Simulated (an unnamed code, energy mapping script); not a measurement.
# EuS: exchange couplings from total energies, part 2 of 3

How strongly do the moments of EuS couple under LDA+U (6 eV)? The plan is to run several orders and fit a Heisenberg model.

LDA with U = 6 eV on Eu f, ortho-atomic projectors; plane waves, U on orthogonalised atomic orbitals unless named otherwise, collinear spin, no spin–orbit coupling.

So far. Step 4 (Order 2: compensated +−, cell A of 4 atoms): The run ends antiferromagnetic, 7.02 meV a magnetic atom above the parallel order of its cell. Step 5 (Parallel start in cell B (4 atoms)): The run ends ferromagnetic. For each magnetic atom its energy differs from the parallel run of the first cell by -0.40 meV, an error that one common reference would have brought in.

The database entry behind the starting cell differs from later determinations by our own check (0.1 to 0.3 % short, probably kX units), so it need not match the best structure at ambient conditions.

### Step 6. Compensated +− start in cell B (4 atoms)

This order reverses 6 of the 12 neighbours at 4.21 Å, 6 of the 6 neighbours at 5.96 Å and 12 of the 24 neighbours at 7.30 Å, counted for an average magnetic atom.

Input file input.yaml:

```yaml
crystal:
  lattice:
    - [0.0, -2.9785, -2.9785]
    - [-2.9785, 0.0, -2.9785]
    - [2.9785, 2.9785, -5.957]
  atoms:
    - { symbol: Eu, position: [0.5, 0.5, 0.5], spin: 7.0 }
    - { symbol: Eu, position: [0.0, 0.0, 0.0], spin: -7.0 }
    - { symbol: S, position: [0.75, 0.75, 0.75] }
    - { symbol: S, position: [0.25, 0.25, 0.25] }
magnetization:
  spin_polarized: true
kpoints:
  mp_grid: { grid: [7, 7, 7] }
hamiltonian:
  xc: lda
  hubbard:
    sites:
      - { species: Eu, l: f, u_eff: 6.0 }
      - { site: 0, l: f, u_eff: 6.0, starting_ns: [{ spin: up, occupation_matrix: eu1_major }, { spin: down, occupation_matrix: eu1_minor }] }
      - { site: 1, l: f, u_eff: 6.0, starting_ns: [{ spin: up, occupation_matrix: eu1_minor }, { spin: down, occupation_matrix: eu1_major }] }
    projectors: ortho-atomic
    occupation_matrices:
      eu1_major:
        matrix:
          - [0.991, 0.0, 0.0, 0.0, 0.0, 0.0, 0.0]
          - [0.0, 0.993, 0.0, 0.0, 0.0, 0.001, 0.0]
          - [0.0, 0.0, 0.993, 0.0, 0.0, 0.0, -0.001]
          - [0.0, 0.0, 0.0, 0.994, 0.0, 0.0, 0.0]
          - [0.0, 0.0, 0.0, 0.0, 0.994, 0.0, 0.0]
          - [0.0, 0.001, 0.0, 0.0, 0.0, 0.992, 0.0]
          - [0.0, 0.0, -0.001, 0.0, 0.0, 0.0, 0.992]
      eu1_minor:
        matrix:
          - [0.003, 0.0, 0.0, 0.0, 0.0, 0.0, 0.0]
          - [0.0, 0.002, 0.0, 0.0, 0.0, -0.001, 0.0]
          - [0.0, 0.0, 0.002, 0.0, 0.0, 0.0, 0.001]
          - [0.0, 0.0, 0.0, 0.001, 0.0, 0.0, 0.0]
          - [0.0, 0.0, 0.0, 0.0, 0.001, 0.0, 0.0]
          - [0.0, -0.001, 0.0, 0.0, 0.0, 0.002, 0.0]
          - [0.0, 0.0, 0.001, 0.0, 0.0, 0.0, 0.002]
scf:
  occupations: { method: fermi_dirac, width: 0.05 }
output:
  eigenvalues: true
```

On the command line:

```sh
$ dft run input.yaml --threads 4 --pin off --max-ram 8192MiB --backend cpu --events-out ev --progress --plain --runs-dir out
```

Numbers of over 12 decimals in the logs are rounded to 6 here.

Log:

```text
[...]
Crystal: 4 atoms, lattice volume = 105.695 Å³
Basis set: ecut = 420 eV, 2093 PW (Γ)
Bands: 36, of which v1, the nominal top of the filled ones, is band 23 counted from 1 (22 counted from 0)
Symmetry: 4 space group operations
k-points: 100 of 343
[...]
Starting moments: Σ|m| = 14 μB on 2 of 4 sites
[...]
k-point 1 ↑: bands = [... 19 lower, 7.8480, 8.3053, 8.3803, 8.3803, 11.2303, 11.5100, 11.5340, 11.5340, ... 9 higher]
  k-point 2 ↑: bands = [... 19 lower, 7.8480, 8.1299, 8.2471, 8.2471, 11.3829, 11.7750, 11.7750, 12.0027, ... 9 higher]
  k-point 99 ↓: bands = [... 19 lower, 7.8000, 7.8070, 7.8894, 7.9517, 11.1343, 11.9704, 13.1257, 13.4061, ... 9 higher]
Occupation matrices written to <dir>
[key lines of the parts left out:]
SCF converged after 11 iterations
Magnetization: 0.0000 μB (23.0000 up, 23.0000 down)
Free energy (F): -18878.502415 eV
Fermi energy:    8.990257 eV
```

It took 7 s on 4 threads of Arm Neoverse V2, shared host; peak memory 0.89 GiB; 27 s of CPU time.

The run ends antiferromagnetic, 4.15 meV a magnetic atom above the parallel order of its cell.

### Step 7. Order 5: parallel, cell C of 6 atoms

A new cell needs its own zero of energy.

Edit input.yaml of step 6 so:

```diff
@@ -2,10 +2,12 @@
   lattice:
-    - [0.0, -2.9785, -2.9785]
+    - [0.0, 2.9785, 2.9785]
     - [-2.9785, 0.0, -2.9785]
-    - [2.9785, 2.9785, -5.957]
+    - [-5.957, -5.957, 5.957]
   atoms:
-    - { symbol: Eu, position: [0.5, 0.5, 0.5], spin: 7.0 }
-    - { symbol: Eu, position: [0.0, 0.0, 0.0], spin: -7.0 }
-    - { symbol: S, position: [0.75, 0.75, 0.75] }
-    - { symbol: S, position: [0.25, 0.25, 0.25] }
+    - { symbol: Eu, position: [0.0, 0.0, 0.0], spin: 7.0 }
+    - { symbol: Eu, position: [0.333333333, 0.666666667, 0.666666667], spin: 7.0 }
+    - { symbol: Eu, position: [0.666666667, 0.333333333, 0.333333333], spin: 7.0 }
+    - { symbol: S, position: [0.666666667, 0.333333333, 0.833333333] }
+    - { symbol: S, position: [0.0, 0.0, 0.5] }
+    - { symbol: S, position: [0.333333333, 0.666666667, 0.166666667] }
 magnetization:
@@ -13,3 +15,3 @@
 kpoints:
-  mp_grid: { grid: [7, 7, 7] }
+  mp_grid: { grid: [7, 7, 3] }
 hamiltonian:
@@ -20,3 +22,4 @@
       - { site: 0, l: f, u_eff: 6.0, starting_ns: [{ spin: up, occupation_matrix: eu1_major }, { spin: down, occupation_matrix: eu1_minor }] }
-      - { site: 1, l: f, u_eff: 6.0, starting_ns: [{ spin: up, occupation_matrix: eu1_minor }, { spin: down, occupation_matrix: eu1_major }] }
+      - { site: 1, l: f, u_eff: 6.0, starting_ns: [{ spin: up, occupation_matrix: eu1_major }, { spin: down, occupation_matrix: eu1_minor }] }
+      - { site: 2, l: f, u_eff: 6.0, starting_ns: [{ spin: up, occupation_matrix: eu1_major }, { spin: down, occupation_matrix: eu1_minor }] }
     projectors: ortho-atomic
```

Log:

```text
[...]
Crystal: 6 atoms, lattice volume = 158.542 Å³
Basis set: ecut = 420 eV, 3125 PW (Γ)
Bands: 54, of which v1, the nominal top of the filled ones, is band 35 counted from 1 (34 counted from 0)
Symmetry: 12 space group operations
k-points: 44 of 147
[...]
Starting moments: Σ|m| = 21 μB on 3 of 6 sites
[...]
k-point 0 ↑: bands = [... 31 lower, 7.8243, 7.8246, 7.8246, 7.8282, 7.8282, 7.8807, 7.8807, 7.9097, ... 15 higher]
  k-point 1 ↑: bands = [... 31 lower, 7.8006, 7.8006, 7.8049, 7.8049, 7.8250, 7.8262, 7.8266, 7.8294, ... 15 higher]
  k-point 2 ↑: bands = [... 31 lower, 7.7949, 7.8004, 7.8028, 7.8056, 7.8212, 7.8224, 7.8690, 7.8784, ... 15 higher]
  k-point 43 ↓: bands = [... 31 lower, 14.2797, 14.4385, 15.0708, 15.1034, 15.6520, 15.6529, 15.6728, 15.7537, ... 15 higher]
Occupation matrices written to <dir>
[key lines of the parts left out:]
SCF converged after 12 iterations
Magnetization: 21.0000 μB (45.0000 up, 24.0000 down)
Free energy (F): -28317.766182 eV
Fermi energy:    9.061085 eV
```

The job ended after 21 s (4 threads; peak memory 0.97 GiB; 69 s of CPU time).

The run ends ferromagnetic. For each magnetic atom its energy differs from the parallel run of the first cell by -0.43 meV, an error that one common reference would have brought in.

### Step 8. Run 6 (uncompensated ++−; cell C, 6 atoms)

This order reverses 4 of the 12 neighbours at 4.21 Å, 4 of the 6 neighbours at 5.96 Å and 12 of the 24 neighbours at 7.30 Å, counted for an average magnetic atom.

Edit input.yaml of step 7 so:

```diff
@@ -8,3 +8,3 @@
     - { symbol: Eu, position: [0.333333333, 0.666666667, 0.666666667], spin: 7.0 }
-    - { symbol: Eu, position: [0.666666667, 0.333333333, 0.333333333], spin: 7.0 }
+    - { symbol: Eu, position: [0.666666667, 0.333333333, 0.333333333], spin: -7.0 }
     - { symbol: S, position: [0.666666667, 0.333333333, 0.833333333] }
@@ -23,3 +23,3 @@
       - { site: 1, l: f, u_eff: 6.0, starting_ns: [{ spin: up, occupation_matrix: eu1_major }, { spin: down, occupation_matrix: eu1_minor }] }
-      - { site: 2, l: f, u_eff: 6.0, starting_ns: [{ spin: up, occupation_matrix: eu1_major }, { spin: down, occupation_matrix: eu1_minor }] }
+      - { site: 2, l: f, u_eff: 6.0, starting_ns: [{ spin: up, occupation_matrix: eu1_minor }, { spin: down, occupation_matrix: eu1_major }] }
     projectors: ortho-atomic
```

Log:

```text
[...]
Crystal: 6 atoms, lattice volume = 158.542 Å³
Basis set: ecut = 420 eV, 3125 PW (Γ)
Bands: 54, of which v1, the nominal top of the filled ones, is band 35 counted from 1 (34 counted from 0)
Symmetry: 4 space group operations
k-points: 44 of 147
[...]
Starting moments: Σ|m| = 21 μB on 3 of 6 sites
[...]
k-point 0 ↑: bands = [... 31 lower, 7.8393, 7.8945, 7.9301, 7.9301, 8.5621, 8.5789, 8.5789, 10.9465, ... 15 higher]
  k-point 1 ↑: bands = [... 31 lower, 7.8393, 7.9324, 8.0027, 8.0027, 8.3229, 8.4393, 8.4393, 11.2296, ... 15 higher]
  k-point 2 ↑: bands = [... 31 lower, 7.8464, 7.9063, 7.9093, 7.9544, 8.1960, 8.3395, 8.3902, 11.1375, ... 15 higher]
  k-point 43 ↓: bands = [... 31 lower, 9.8059, 11.2330, 12.6351, 13.4727, 13.6854, 13.7543, 13.9620, 14.0335, ... 15 higher]
Occupation matrices written to <dir>
[key lines of the parts left out:]
SCF converged after 12 iterations
Magnetization: 7.0000 μB (38.0000 up, 31.0000 down)
Free energy (F): -28317.757736 eV
Fermi energy:    9.028769 eV
```

Wall time 17 s (4 threads); peak memory 0.99 GiB; 62 s of CPU time.

The run ends ferrimagnetic, 2.81 meV a magnetic atom above the parallel order of its cell.

### Step 9. Parallel start in cell D (6 atoms)

The parallel order again, as the reference for this cell.

This run holds the same structure in another cell (b 4.212 → 5.957 Å, c 10.318 → 7.296 Å, α 90.0 → 114.1°, β 90.0 → 106.8°, γ 120.0 → 90.0°).

Edit input.yaml of step 8 so:

```diff
@@ -2,12 +2,12 @@
   lattice:
-    - [0.0, 2.9785, 2.9785]
-    - [-2.9785, 0.0, -2.9785]
-    - [-5.957, -5.957, 5.957]
+    - [0.0, -2.9785, -2.9785]
+    - [-5.957, 0.0, 0.0]
+    - [2.9785, 5.957, -2.9785]
   atoms:
+    - { symbol: Eu, position: [0.666666667, 0.666666667, 0.333333333], spin: 7.0 }
+    - { symbol: Eu, position: [0.333333333, 0.333333333, 0.666666667], spin: 7.0 }
     - { symbol: Eu, position: [0.0, 0.0, 0.0], spin: 7.0 }
-    - { symbol: Eu, position: [0.333333333, 0.666666667, 0.666666667], spin: 7.0 }
-    - { symbol: Eu, position: [0.666666667, 0.333333333, 0.333333333], spin: -7.0 }
-    - { symbol: S, position: [0.666666667, 0.333333333, 0.833333333] }
-    - { symbol: S, position: [0.0, 0.0, 0.5] }
-    - { symbol: S, position: [0.333333333, 0.666666667, 0.166666667] }
+    - { symbol: S, position: [0.666666667, 0.166666667, 0.333333333] }
+    - { symbol: S, position: [0.333333333, 0.833333333, 0.666666667] }
+    - { symbol: S, position: [0.0, 0.5, 0.0] }
 magnetization:
@@ -15,3 +15,3 @@
 kpoints:
-  mp_grid: { grid: [7, 7, 3] }
+  mp_grid: { grid: [7, 7, 7] }
 hamiltonian:
@@ -23,3 +23,3 @@
       - { site: 1, l: f, u_eff: 6.0, starting_ns: [{ spin: up, occupation_matrix: eu1_major }, { spin: down, occupation_matrix: eu1_minor }] }
-      - { site: 2, l: f, u_eff: 6.0, starting_ns: [{ spin: up, occupation_matrix: eu1_minor }, { spin: down, occupation_matrix: eu1_major }] }
+      - { site: 2, l: f, u_eff: 6.0, starting_ns: [{ spin: up, occupation_matrix: eu1_major }, { spin: down, occupation_matrix: eu1_minor }] }
     projectors: ortho-atomic
```

Log:

```text
[...]
Crystal: 6 atoms, lattice volume = 158.542 Å³
Basis set: ecut = 420 eV, 3099 PW (Γ)
Bands: 54, of which v1, the nominal top of the filled ones, is band 35 counted from 1 (34 counted from 0)
Symmetry: 12 space group operations
k-points: 100 of 343
[...]
Starting moments: Σ|m| = 21 μB on 3 of 6 sites
[...]
k-point 0 ↑: bands = [... 31 lower, 7.7795, 7.7795, 7.7851, 7.7851, 7.8160, 7.8160, 7.8240, 7.8242, ... 15 higher]
  k-point 1 ↑: bands = [... 31 lower, 7.7721, 7.7881, 7.7973, 7.8115, 7.8127, 7.8171, 7.8228, 7.8257, ... 15 higher]
  k-point 2 ↑: bands = [... 31 lower, 7.7665, 7.7826, 7.7914, 7.7971, 7.7982, 7.8193, 7.8548, 7.8686, ... 15 higher]
  k-point 99 ↓: bands = [... 31 lower, 14.4774, 14.5291, 15.0045, 15.1016, 15.1839, 15.6559, 15.9475, 16.1005, ... 15 higher]
Occupation matrices written to <dir>
[key lines of the parts left out:]
SCF converged after 12 iterations
Magnetization: 21.0000 μB (45.0000 up, 24.0000 down)
Free energy (F): -28317.766627 eV
Fermi energy:    9.037953 eV
```

Run time: 51 s. Hardware: 4 threads; peak memory 1.6 GiB.

The run ends ferromagnetic. For each magnetic atom its energy differs from the parallel run of the first cell by -0.57 meV, an error that one common reference would have brought in.

### Step 10. Run 8 (uncompensated ++−; cell D, 6 atoms)

This order reverses 6.67 of the 12 neighbours at 4.21 Å, 2.67 of the 6 neighbours at 5.96 Å and 8 of the 24 neighbours at 7.30 Å, counted for an average magnetic atom.

Edit input.yaml of step 9 so:

```diff
@@ -8,3 +8,3 @@
     - { symbol: Eu, position: [0.333333333, 0.333333333, 0.666666667], spin: 7.0 }
-    - { symbol: Eu, position: [0.0, 0.0, 0.0], spin: 7.0 }
+    - { symbol: Eu, position: [0.0, 0.0, 0.0], spin: -7.0 }
     - { symbol: S, position: [0.666666667, 0.166666667, 0.333333333] }
@@ -23,3 +23,3 @@
       - { site: 1, l: f, u_eff: 6.0, starting_ns: [{ spin: up, occupation_matrix: eu1_major }, { spin: down, occupation_matrix: eu1_minor }] }
-      - { site: 2, l: f, u_eff: 6.0, starting_ns: [{ spin: up, occupation_matrix: eu1_major }, { spin: down, occupation_matrix: eu1_minor }] }
+      - { site: 2, l: f, u_eff: 6.0, starting_ns: [{ spin: up, occupation_matrix: eu1_minor }, { spin: down, occupation_matrix: eu1_major }] }
     projectors: ortho-atomic
```

Log:

```text
[...]
Crystal: 6 atoms, lattice volume = 158.542 Å³
Basis set: ecut = 420 eV, 3099 PW (Γ)
Bands: 54, of which v1, the nominal top of the filled ones, is band 35 counted from 1 (34 counted from 0)
Symmetry: 4 space group operations
k-points: 100 of 343
[...]
Starting moments: Σ|m| = 21 μB on 3 of 6 sites
[...]
k-point 0 ↑: bands = [... 31 lower, 7.8118, 7.8310, 7.8638, 7.9462, 8.5517, 8.5547, 8.5674, 10.9453, ... 15 higher]
  k-point 1 ↑: bands = [... 31 lower, 7.8346, 7.8392, 7.8586, 7.9847, 8.3858, 8.4620, 8.4982, 10.7359, ... 15 higher]
  k-point 2 ↑: bands = [... 31 lower, 7.8524, 7.8723, 7.9389, 8.0604, 8.1640, 8.2773, 8.3639, 9.9912, ... 15 higher]
  k-point 99 ↓: bands = [... 31 lower, 11.6383, 12.1557, 12.7384, 12.9044, 13.3605, 13.6060, 14.0256, 14.0911, ... 15 higher]
Occupation matrices written to <dir>
[key lines of the parts left out:]
SCF converged after 13 iterations
Magnetization: 7.0000 μB (38.0000 up, 31.0000 down)
Free energy (F): -28317.750212 eV
Fermi energy:    9.008807 eV
```

It took 44 s on 4 threads; peak memory 1.6 GiB.

The run ends ferrimagnetic, 5.46 meV a magnetic atom above the parallel order of its cell.

### Step 11. Run 9 (parallel; cell E, 6 atoms)

The parallel order again, as the reference for this cell.

This run holds the same structure in another cell (b 5.957 → 4.212 Å, c 7.296 → 9.419 Å, α 114.1 → 102.9°, β 106.8 → 102.9°).

Edit input.yaml of step 10 so:

```diff
@@ -2,12 +2,12 @@
   lattice:
-    - [0.0, -2.9785, -2.9785]
-    - [-5.957, 0.0, 0.0]
-    - [2.9785, 5.957, -2.9785]
+    - [0.0, 2.9785, 2.9785]
+    - [0.0, 2.9785, -2.9785]
+    - [-8.9355, -2.9785, 0.0]
   atoms:
+    - { symbol: Eu, position: [0.0, 0.0, 0.0], spin: 7.0 }
+    - { symbol: Eu, position: [0.333333333, 0.333333333, 0.666666667], spin: 7.0 }
     - { symbol: Eu, position: [0.666666667, 0.666666667, 0.333333333], spin: 7.0 }
-    - { symbol: Eu, position: [0.333333333, 0.333333333, 0.666666667], spin: 7.0 }
-    - { symbol: Eu, position: [0.0, 0.0, 0.0], spin: -7.0 }
-    - { symbol: S, position: [0.666666667, 0.166666667, 0.333333333] }
-    - { symbol: S, position: [0.333333333, 0.833333333, 0.666666667] }
-    - { symbol: S, position: [0.0, 0.5, 0.0] }
+    - { symbol: S, position: [0.833333333, 0.833333333, 0.666666667] }
+    - { symbol: S, position: [0.166666667, 0.166666667, 0.333333333] }
+    - { symbol: S, position: [0.5, 0.5, 0.0] }
 magnetization:
@@ -15,3 +15,3 @@
 kpoints:
-  mp_grid: { grid: [7, 7, 7] }
+  mp_grid: { grid: [6, 6, 6] }
 hamiltonian:
@@ -23,3 +23,3 @@
       - { site: 1, l: f, u_eff: 6.0, starting_ns: [{ spin: up, occupation_matrix: eu1_major }, { spin: down, occupation_matrix: eu1_minor }] }
-      - { site: 2, l: f, u_eff: 6.0, starting_ns: [{ spin: up, occupation_matrix: eu1_minor }, { spin: down, occupation_matrix: eu1_major }] }
+      - { site: 2, l: f, u_eff: 6.0, starting_ns: [{ spin: up, occupation_matrix: eu1_major }, { spin: down, occupation_matrix: eu1_minor }] }
     projectors: ortho-atomic
```

Log:

```text
[...]
Crystal: 6 atoms, lattice volume = 158.542 Å³
Basis set: ecut = 420 eV, 3097 PW (Γ)
Bands: 54, of which v1, the nominal top of the filled ones, is band 35 counted from 1 (34 counted from 0)
Symmetry: 24 space group operations
k-points: 46 of 216
[...]
Starting moments: Σ|m| = 21 μB on 3 of 6 sites
[...]
k-point 0 ↑: bands = [... 31 lower, 7.7537, 7.7537, 7.7879, 7.7879, 7.8249, 7.8249, 7.8251, 8.3579, ... 15 higher]
  k-point 1 ↑: bands = [... 31 lower, 7.7572, 7.7604, 7.7615, 7.8200, 7.8200, 7.8212, 7.8371, 8.3542, ... 15 higher]
  k-point 2 ↑: bands = [... 31 lower, 7.7682, 7.7745, 7.7831, 7.8062, 7.8062, 7.8102, 7.9176, 8.2630, ... 15 higher]
  k-point 45 ↓: bands = [... 31 lower, 14.1668, 14.1668, 15.1249, 15.1249, 15.5987, 16.0614, 16.0616, 16.0869, ... 15 higher]
Occupation matrices written to <dir>
[key lines of the parts left out:]
SCF converged after 12 iterations
Magnetization: 21.0000 μB (45.0000 up, 24.0000 down)
Free energy (F): -28317.765297 eV
Fermi energy:    9.017405 eV
```

The job ended after 21 s (4 threads; peak memory 1 GiB).

The run ends ferromagnetic. For each magnetic atom its energy differs from the parallel run of the first cell by -0.12 meV, an error that one common reference would have brought in.

(Part 2 of 3 ends here.)

[Logs and program files are shortened in this print: banners, set-up blocks, solver, clock and traceback lines can be left out without a mark of their own.]

[Logs are printed without paths, hosts, clocks, repeated set-up lines and the standing remarks that a program may print on its own settings, such as how far it seeks lower states.]

[Hosts, paths, dates, database ids (printed as entryN), source tags and the programs' standing remarks are cut or masked in the printed files.]

[Where a cell is said to come from a database of computed structures, the database is the Materials Project.]
